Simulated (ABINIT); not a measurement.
# CaF2 (Fluorite): a self-consistent loop beyond G0W0, cycle by cycle

Aim: iterate the self-energy on CaF2 (Fluorite) and follow the gap from cycle to cycle.

Program: ABINIT 10.8.3. Level of theory: PBE and many-body steps on it, plane waves. Results are calculated unless marked as measured.

**1. Starting point**

It takes space group Fm-3m (No. 225, cubic). The conventional cell has a = 5.462 Å, b = 5.462 Å, c = 5.462 Å, α = 90.00°, β = 90.00°, γ = 90.00°. Nearest to Ca lie 8 F at 2.37 Å. F has 4 Ca at 2.37 Å nearest. Farther neighbours and most contacts between anions are not listed.

Structure file:

```cif
data_structure
_symmetry_space_group_name_H-M 'P 1'
_symmetry_Int_Tables_number 1
_cell_length_a 3.8622
_cell_length_b 3.8622
_cell_length_c 3.8622
_cell_angle_alpha 60.000
_cell_angle_beta 60.000
_cell_angle_gamma 60.000
_cell_volume 40.74
loop_
_atom_site_label
_atom_site_type_symbol
_atom_site_fract_x
_atom_site_fract_y
_atom_site_fract_z
_atom_site_occupancy
Ca1 Ca 0.00000 0.00000 0.00000 1
F2 F 0.25000 0.25000 0.25000 1
F3 F 0.75000 0.75000 0.75000 1
```

The cell and positions come from the Crystallography Open Database and are kept as given unless a step says otherwise.

**2. Empty states on the mesh, 4×4×4 mesh, 126 bands**

This step: ABINIT 10.8.3; DFT, PBE, plane waves, norm-conserving pseudopotentials.

The sums over transitions need many empty states on a uniform mesh; this step solves for them.

The input, run.abi:

```
acell 3*1.0 Angstrom
rprim 
  0.000000000000 2.731000000000 2.731000000000
  2.731000000000 0.000000000000 2.731000000000
  2.731000000000 2.731000000000 -0.000000000000
ntypat 2
znucl 20 9
natom 3
typat 1 2 2
xred 
  0.000000000000 0.000000000000 0.000000000000
  0.250000000000 0.250000000000 0.250000000000
  0.750000000000 0.750000000000 0.750000000000
pp_dirpath "pseudos"
pseudos "Ca.upf, F.upf"
ecut 36
ngkpt 4 4 4
nshiftk 1
shiftk 0 0 0
kptopt 1
chksymbreak 0
irdden 1
istwfk *1
nband 126
prtvol 0
optdriver 6
gwr_task "HDIAGO"
paral_kgb 0
occopt 1
indata_prefix "in"
outdata_prefix "out"
tmpdata_prefix "tmp"
```

Run with:

```bash
$ OMP_NUM_THREADS=1 mpirun -n 4 abinit run.abi > log
```

The log of the run:

```text
.Version 10.8.3 of ABINIT. v10.8.2 released Aug 2026.

 Symmetries : space group Fm -3 m (#225); Bravais cF (face-center cubic)
[... echo of the input left out ...]
== DATASET  1 ==================================================================
-   mpi_nproc: 4, omp_nthreads: 1 (-1 if OMP is not activated)

--- !DatasetInfo
iteration_state: {dtset: 1, }
dimensions: {natom: 3, nkpt: 8, mband: 126, nsppol: 1, nspinor: 1, nspden: 1, mpw: 2874, }
cutoff_energies: {ecut:  36.0, pawecutdg:  -1.0, }
[...]
Indirect band gap semiconductor
 Fundamental gap:     7.332 (eV)
   VBM:     1.210 (eV) at k: [ 5.0000E-01,  5.0000E-01,  0.0000E+00]
   CBM:     8.542 (eV) at k: [ 0.0000E+00,  0.0000E+00,  0.0000E+00]
 Direct gap:         7.585 (eV) at k: [ 0.0000E+00,  0.0000E+00,  0.0000E+00]

== END DATASET(S) ==============================================================
================================================================================

 -outvars: echo values of variables after computation  --------
           etotal      0.0000000000E+00
            nband         126
             nkpt           8
          spgroup         225
 [... the other variables as echoed above ...]

 Calculation completed.
```

Wall time 40 s (4 MPI ranks of Arm Neoverse V1, shared host); peak memory 2 GiB.

Numbers from this step:

- gap: 7.332 eV
- k of the valence top: 0.5, 0.5, 0
- k of the conduction bottom: 0, 0, 0
- least direct gap: 7.585 eV
- k points computed: 8
- lowest point of the top converged band, above the valence top: 99.7448 eV

On this mesh the gap is 7.332 eV.

The density comes from a self-consistent run that is not shown.

**3. Screening, 4×4×4 mesh, 118 bands, screening to 163.3 eV**

The RPA dielectric matrix is built and inverted for each q.

This step: RPA screening on PBE, plane waves, norm-conserving pseudopotentials.

run.abi: that of step 2 with these lines changed.

```diff
@@ -21,10 +21,11 @@
 chksymbreak 0
-irdden 1
 istwfk *1
-nband 126
-prtvol 0
-optdriver 6
-gwr_task "HDIAGO"
-paral_kgb 0
 occopt 1
+irdwfk 1
+optdriver 3
+nband 118
+ecuteps 6
+inclvkb 2
+awtr 1
+symchi 1
 indata_prefix "in"
```

The log of the run:

```text
.Version 10.8.3 of ABINIT. v10.8.2 released Aug 2026.

 Symmetries : space group Fm -3 m (#225); Bravais cF (face-center cubic)
[... echo of the input left out ...]
== DATASET  1 ==================================================================
-   mpi_nproc: 4, omp_nthreads: 1 (-1 if OMP is not activated)

--- !DatasetInfo
iteration_state: {dtset: 1, }
dimensions: {natom: 3, nkpt: 8, mband: 118, nsppol: 1, nspinor: 1, nspden: 1, mpw: 2874, }
cutoff_energies: {ecut:  36.0, pawecutdg:  -1.0, }
electrons: {nelect:   2.40000000E+01, charge:   0.00000000E+00, occopt:   1.00000000E+00, tsmear:   1.00000000E-02, }

 SCREENING: Calculation of the susceptibility and dielectric matrices

 Based on a program developped by R.W. Godby, V. Olevano, G. Onida, and L. Reining.
 Incorporated in ABINIT by V. Olevano, G.-M. Rignanese, and M. Torrent.
.Using double precision arithmetic ; gwpc =  8

[... cell and pseudopotentials left out ...]
--------------------------------------------------------------------------------

 ==== K-mesh for the wavefunctions ====
 Number of points in the irreducible wedge :     8
[... list of points left out ...]
 Together with 48 symmetry operations and time-reversal symmetry
 yields    64 points in the full Brillouin Zone.

 ==== Q-mesh for the screening function ====
 Number of points in the irreducible wedge :     8
[... list of points left out ...]
 Together with 48 symmetry operations and time-reversal symmetry
 yields    64 points in the full Brillouin Zone.

 setmesh: FFT mesh size selected  =    27x   27x   27
          total number of points  =        19683

 vcoul_init : cutoff-mode = AUXILIARY_FUNCTION
 q-points for optical limit:   1
     1)      0.000010    0.000020    0.000030

- screening: taking advantage of time-reversal symmetry
- Maximum band index for partially occupied states nbvw = 12
- Remaining bands to be divided among processors   nbcw = 106
- Number of bands treated by each node ~26

 Number of electrons calculated from density =   24.0000; Expected =   24.0000
 average of density, n =  0.087301
 r_s =    1.3984
 omega_plasma =   28.5013 [eV]

 calculating chi0 at frequencies [eV] :
  1    0.000000E+00    0.000000E+00
  2    0.000000E+00    2.850135E+01

--------------------------------------------------------------------------------
  q-point number  1        q = ( 0.000000, 0.000000, 0.000000) [r.l.u.]
--------------------------------------------------------------------------------
[... chi0 elements left out ...]
 For q-point:  0.000010 0.000020 0.000030
  dielectric constant =   2.1804
  dielectric constant without local fields =   2.3621

  Average fulfillment of the sum rule on Im[epsilon] for q-point    1 :     66.19  [%]
[... wings left out ...]
  q-point number  2        q = ( 0.250000, 0.000000, 0.000000) [r.l.u.]
--------------------------------------------------------------------------------
[... chi0 elements left out ...]
  Average fulfillment of the sum rule on Im[epsilon] for q-point    2 :     75.32  [%]

 [... 6 further q-points ...]
```

Wall time 28 s (4 MPI ranks); peak memory 0.77 GiB; 1.9 min of CPU time.

This step gave:

```yaml
eps_infinity_with_local_fields_on_this_mesh_along_the_program_s_q_direction: 2.180
the_same_without_local_fields: 2.362
plasma_frequency: 28.50 eV
plane_waves_in_the_screening_matrix: 181
```

Local fields lower ε∞ by 8 %. On a Γ-centred mesh this coarse the value itself is usually too large, while a short band sum pulls it down.

**4. G0W0**

The self-energy is evaluated for the states that the input lists, and the levels follow from it, in one-shot runs by the linearised quasiparticle equation.

This step: G0W0 on PBE, plane waves, norm-conserving pseudopotentials.

run.abi: that of step 3 with these lines changed.

```diff
@@ -24,8 +24,17 @@
 irdwfk 1
-optdriver 3
+optdriver 4
 nband 118
+gwcalctyp 0
+ecutsigx 36
+symsigma 1
+nkptgw 2
+kptgw 
+  0.5000000000 0.5000000000 0.0000000000
+  0.0000000000 0.0000000000 0.0000000000
+bdgw 
+  10 14
+  10 15
 ecuteps 6
-inclvkb 2
-awtr 1
-symchi 1
+irdscr 1
+ppmodel 1
 indata_prefix "in"
```

The log of the run:

```text
.Version 10.8.3 of ABINIT. v10.8.2 released Aug 2026.

 Symmetries : space group Fm -3 m (#225); Bravais cF (face-center cubic)
[... echo of the input left out ...]
== DATASET  1 ==================================================================
-   mpi_nproc: 4, omp_nthreads: 1 (-1 if OMP is not activated)

--- !DatasetInfo
iteration_state: {dtset: 1, }
dimensions: {natom: 3, nkpt: 8, mband: 118, nsppol: 1, nspinor: 1, nspden: 1, mpw: 2874, }
cutoff_energies: {ecut:  36.0, pawecutdg:  -1.0, }
electrons: {nelect:   2.40000000E+01, charge:   0.00000000E+00, occopt:   1.00000000E+00, tsmear:   1.00000000E-02, }

 SIGMA: Calculation of the GW corrections

 Based on a program developped by R.W. Godby, V. Olevano, G. Onida, and L. Reining.
 Incorporated in ABINIT by V. Olevano, G.-M. Rignanese, and M. Torrent.
.Using double precision arithmetic ; gwpc =  8

[... cell and pseudopotentials left out ...]
--------------------------------------------------------------------------------

 ==== K-mesh for the wavefunctions ====
 Number of points in the irreducible wedge :     8
[... list of points left out ...]
 Together with 48 symmetry operations and time-reversal symmetry
 yields    64 points in the full Brillouin Zone.

 ==== Q-mesh for screening function ====
 Number of points in the irreducible wedge :     8
[... list of points left out ...]
 Together with 48 symmetry operations and time-reversal symmetry
 yields    64 points in the full Brillouin Zone.

 vcoul_init : cutoff-mode = AUXILIARY_FUNCTION
 q-points for optical limit:   1
     1)      0.000010    0.000020    0.000030
 setmesh: FFT mesh size selected  =    40x   40x   40
          total number of points  =        64000

 Number of electrons calculated from density =   24.0000; Expected =   24.0000
 average of density, n =  0.087301
 r_s =    1.3984
 omega_plasma =   28.5013 [eV]

 === KS Band Gaps ===
  >>>> For spin  1
   Minimum direct gap =   7.5850 [eV], located at k-point      :   0.0000  0.0000  0.0000
   Fundamental gap    =   7.3322 [eV], Top of valence bands at :   0.5000  0.5000  0.0000
                                       Bottom of conduction at :   0.0000  0.0000  0.0000
 SIGMA fundamental parameters:
 PLASMON POLE MODEL  1
 number of plane-waves for SigmaX                 2741
 number of plane-waves for SigmaC and W            181
 number of plane-waves for wavefunctions          2741
 number of bands                                   118
 number of independent spin polarizations            1
 number of spinorial components                      1
 number of k-points in IBZ                           8
 number of q-points in IBZ                           8
 number of symmetry operations                      48
 number of k-points in BZ                           64
 number of q-points in BZ                           64
 number of frequencies for dSigma/dE                 9
 frequency step for dSigma/dE [eV]                0.25
 number of omega for Sigma on real axis              0
 max omega for Sigma on real axis  [eV]           0.00
 zcut for avoiding poles [eV]                     0.10

 EPSILON^-1 parameters (SCR file):
 dimension of the eps^-1 matrix on file            181
 dimension of the eps^-1 matrix used               181
 number of plane-waves for wavefunctions          2741
 number of bands                                   118
 number of q-points in IBZ                           8
 number of frequencies                               2
 number of real frequencies                          1
 number of imag frequencies                          1

 matrix elements of self-energy operator (all in [eV])

 Perturbative Calculation

--- !SelfEnergy_ee
iteration_state: {dtset: 1, }
kpoint     : [   0.500,    0.500,    0.000, ]
spin       : 1
KS_gap     :    8.145
QP_gap     :   12.496
Delta_QP_KS:    4.351
data: !SigmaeeData |
     Band     E0 <VxcDFT>   SigX SigC(E0)      Z dSigC/dE  Sig(E)    E-E0       E
       10   0.851 -22.573 -30.056   4.964   0.816  -0.225 -24.629  -2.056  -1.205
       11   0.851 -22.573 -30.056   4.964   0.816  -0.225 -24.629  -2.056  -1.205
       12   1.210 -23.182 -30.691   5.053   0.816  -0.226 -25.186  -2.004  -0.794
       13   9.354 -13.312  -7.380  -3.257   0.878  -0.139 -10.964   2.347  11.702
       14  10.751 -15.901  -8.397  -3.850   0.873  -0.145 -12.710   3.192  13.942

--- !SelfEnergy_ee
iteration_state: {dtset: 1, }
kpoint     : [   0.000,    0.000,    0.000, ]
spin       : 1
KS_gap     :    7.585
QP_gap     :   10.590
Delta_QP_KS:    3.005
data: !SigmaeeData |
     Band     E0 <VxcDFT>   SigX SigC(E0)      Z dSigC/dE  Sig(E)    E-E0       E
       10   0.957 -22.744 -30.279   4.996   0.816  -0.225 -24.817  -2.073  -1.116
       11   0.957 -22.744 -30.279   4.996   0.816  -0.225 -24.817  -2.073  -1.116
       12   0.957 -22.744 -30.279   4.996   0.816  -0.225 -24.817  -2.073  -1.116
       13   8.542  -9.286  -5.096  -3.143   0.891  -0.122  -8.353   0.932   9.474
       14  10.399 -14.763  -7.258  -3.904   0.875  -0.142 -11.611   3.152  13.552
       15  10.399 -14.763  -7.258  -3.904   0.875  -0.142 -11.611   3.152  13.552

== END DATASET(S) ==============================================================
================================================================================

 -outvars: echo values of variables after computation  --------
           etotal      0.0000000000E+00
            nband         118
             nkpt           8
          spgroup         225
 [... the other variables as echoed above ...]

 Calculation completed.
```

Elapsed: 8.8 s, on 4 MPI ranks; peak memory 0.71 GiB.

Numbers from this step:

```
G0W0 gap on the points computed              : 10.27 eV
starting gap on the mesh                     : 7.332 eV
k of the valence top                         : 0.5, 0.5, 0
k of the conduction bottom                   : 0, 0, 0
Z at the valence top                         : 0.816
Z at the conduction bottom                   : 0.891
least direct G0W0 gap on the computed points : 10.59 eV
```

The gap on the mesh goes from 7.33 eV to 10.27 eV, a correction of +2.94 eV.

**5. evGW0, cycle 1**

This step: evGW0 on PBE, plane waves, norm-conserving pseudopotentials.

run.abi: that of step 4 with these lines changed.

```diff
@@ -26,12 +26,24 @@
 nband 118
-gwcalctyp 0
+gwcalctyp 10
 ecutsigx 36
 symsigma 1
-nkptgw 2
+nkptgw 8
 kptgw 
+  0.0000000000 0.0000000000 0.0000000000
+  0.2500000000 0.0000000000 0.0000000000
+  0.5000000000 0.0000000000 0.0000000000
+  0.2500000000 0.2500000000 0.0000000000
+  0.5000000000 0.2500000000 0.0000000000
+  -0.2500000000 0.2500000000 0.0000000000
   0.5000000000 0.5000000000 0.0000000000
-  0.0000000000 0.0000000000 0.0000000000
+  -0.2500000000 0.5000000000 0.2500000000
 bdgw 
-  10 14
-  10 15
+  7 18
+  7 18
+  7 18
+  7 18
+  7 18
+  7 18
+  7 18
+  7 18
 ecuteps 6
```

The log of the run:

```text
.Version 10.8.3 of ABINIT. v10.8.2 released Aug 2026.

 Symmetries : space group Fm -3 m (#225); Bravais cF (face-center cubic)
[... echo of the input left out ...]
== DATASET  1 ==================================================================
-   mpi_nproc: 4, omp_nthreads: 1 (-1 if OMP is not activated)

--- !DatasetInfo
iteration_state: {dtset: 1, }
dimensions: {natom: 3, nkpt: 8, mband: 118, nsppol: 1, nspinor: 1, nspden: 1, mpw: 2874, }
cutoff_energies: {ecut:  36.0, pawecutdg:  -1.0, }
electrons: {nelect:   2.40000000E+01, charge:   0.00000000E+00, occopt:   1.00000000E+00, tsmear:   1.00000000E-02, }

 SIGMA: Calculation of the GW corrections

 Based on a program developped by R.W. Godby, V. Olevano, G. Onida, and L. Reining.
 Incorporated in ABINIT by V. Olevano, G.-M. Rignanese, and M. Torrent.
.Using double precision arithmetic ; gwpc =  8

[... cell and pseudopotentials left out ...]
--------------------------------------------------------------------------------

 ==== K-mesh for the wavefunctions ====
 Number of points in the irreducible wedge :     8
[... list of points left out ...]
 Together with 48 symmetry operations and time-reversal symmetry
 yields    64 points in the full Brillouin Zone.

 ==== Q-mesh for screening function ====
 Number of points in the irreducible wedge :     8
[... list of points left out ...]
 Together with 48 symmetry operations and time-reversal symmetry
 yields    64 points in the full Brillouin Zone.

 vcoul_init : cutoff-mode = AUXILIARY_FUNCTION
 q-points for optical limit:   1
     1)      0.000010    0.000020    0.000030
 setmesh: FFT mesh size selected  =    40x   40x   40
          total number of points  =        64000

 Number of electrons calculated from density =   24.0000; Expected =   24.0000
[...]
spin       : 1
KS_gap     :    8.145
QP_gap     :   12.496
Delta_QP_KS:    4.351
data: !SigmaeeData |
     Band     E_DFT   <VxcDFT>   E(N-1)  <Hhartree>   SigX  SigC[E(N-1)]    Z     dSigC/dE  Sig[E(N)]  DeltaE  E(N)_pert E(N)_diago
[...]
--- !SelfEnergy_ee
iteration_state: {dtset: 1, }
kpoint     : [  -0.250,    0.500,    0.250, ]
spin       : 1
KS_gap     :    8.555
QP_gap     :   13.023
Delta_QP_KS:    4.468
data: !SigmaeeData |
     Band     E_DFT   <VxcDFT>   E(N-1)  <Hhartree>   SigX  SigC[E(N-1)]    Z     dSigC/dE  Sig[E(N)]  DeltaE  E(N)_pert E(N)_diago
[...]
17    12.107   -17.755    12.107    29.863    -9.399    -4.007     0.864    -0.157   -13.996     3.759    15.866    16.457
       18    15.664   -12.297    15.664    27.961    -5.649    -3.851     0.874    -0.145    -9.853     2.443    18.107    18.461

 New Fermi energy :        1.532663E-01 Ha ,    4.170587E+00 eV

 === QP Band Gaps ===
  >>>> For spin  1
   Minimum direct gap =  11.1709 [eV], located at k-point      :   0.0000  0.0000  0.0000
   Fundamental gap    =  10.8349 [eV], Top of valence bands at :   0.5000  0.5000  0.0000
                                       Bottom of conduction at :   0.0000  0.0000  0.0000

 writing QP data on file : out_QPS

 Convergence of QP corrections
 >>>>> For spin  1 <<<<<
.  kptgw no:  1; Maximum DeltaE = (  -2.073  -0.000) for band index: 12
.  kptgw no:  2; Maximum DeltaE = (  -2.127   0.000) for band index: 12
.  kptgw no:  3; Maximum DeltaE = (  -2.205   0.000) for band index: 12
[...]
.  kptgw no:  7; Maximum DeltaE = (  -2.056   0.000) for band index: 11
.  kptgw no:  8; Maximum DeltaE = (  -2.036  -0.000) for band index: 11

== END DATASET(S) ==============================================================
================================================================================

 -outvars: echo values of variables after computation  --------
           etotal      0.0000000000E+00
            nband         118
             nkpt           8
          spgroup         225
 [... the other variables as echoed above ...]

 Calculation completed.
```

Run time: 1.8 min. Hardware: 4 MPI ranks; peak memory 1 GiB.

Numbers from this step:

* quasiparticle gap on the mesh: 10.83 eV
* gap of the density functional on the mesh: 7.332 eV
* k of the valence top: 0.5, 0.5, 0
* k of the conduction bottom: 0, 0, 0
* Z at the valence top: 0.816
* Z at the conduction bottom: 0.891
* least direct quasiparticle gap on the computed points: 11.17 eV

Against G0W0 in ABINIT (4×4×4 mesh, 118 bands, screening to 163.3 eV, Godby-Needs plasmon pole), the gap moves by +0.567 eV. This first cycle still uses the starting levels; it takes the full correction, at all points of the mesh, and its linearised value is 10.268 eV.

**6. evGW0, cycle 2**

The corrected levels of the last cycle go back in.

run.abi: that of step 5 with these lines changed.

```diff
@@ -51,2 +51,3 @@
 ppmodel 1
+irdqps 1
 indata_prefix "in"
```

The log of the run:

```text
.Version 10.8.3 of ABINIT. v10.8.2 released Aug 2026.

 Symmetries : space group Fm -3 m (#225); Bravais cF (face-center cubic)
[... echo of the input left out ...]
== DATASET  1 ==================================================================
-   mpi_nproc: 4, omp_nthreads: 1 (-1 if OMP is not activated)

--- !DatasetInfo
iteration_state: {dtset: 1, }
dimensions: {natom: 3, nkpt: 8, mband: 118, nsppol: 1, nspinor: 1, nspden: 1, mpw: 2874, }
cutoff_energies: {ecut:  36.0, pawecutdg:  -1.0, }
[...]
.  kptgw no:  3; Maximum DeltaE = (   0.077  -0.000) for band index: 11
[...]
.  kptgw no:  7; Maximum DeltaE = (   0.055   0.000) for band index: 11
.  kptgw no:  8; Maximum DeltaE = (   0.052  -0.000) for band index: 11

== END DATASET(S) ==============================================================
================================================================================

 -outvars: echo values of variables after computation  --------
           etotal      0.0000000000E+00
            nband         118
             nkpt           8
          spgroup         225
 [... the other variables as echoed above ...]

 Calculation completed.
```

It took 1.8 min on 4 MPI ranks; peak memory 1 GiB; 7.1 min of CPU time.

Numbers from this step:

```yaml
quasiparticle_gap_on_the_mesh: 10.79 eV
gap_of_the_density_functional_on_the_mesh: 7.332 eV
k_of_the_valence_top: 0.5, 0.5, 0
k_of_the_conduction_bottom: 0, 0, 0
least_direct_quasiparticle_gap_on_the_computed_points: 11.11 eV
```

Against the cycle before, the gap moves by −0.048 eV.

(Continued in part 2 of 3.)

[Paths, hosts, dates, memory and timing lines, banners, echoed tables and standing remarks are left out of the program output.]

[Logs are printed without paths, hosts, clocks, repeated set-up lines and the standing remarks that a program may print on its own settings, such as how far it seeks lower states.]

[Runs of the session that timed out or met a known fault of the program may be left out.]

[Hosts, paths, dates, database ids (printed as entryN), source tags and the programs' standing remarks are cut or masked in the printed files.]

[G0W0 gaps are taken among the corrected bands and points alone; a level outside them can change the order at an edge.]

[Where the unnamed code stands beside ABINIT at settings called matched, ABINIT's density can come from a denser mesh and the files from another edition; pairs whose starting gaps differed by over 0.03 eV were left out, so agreement reads better than it is.]
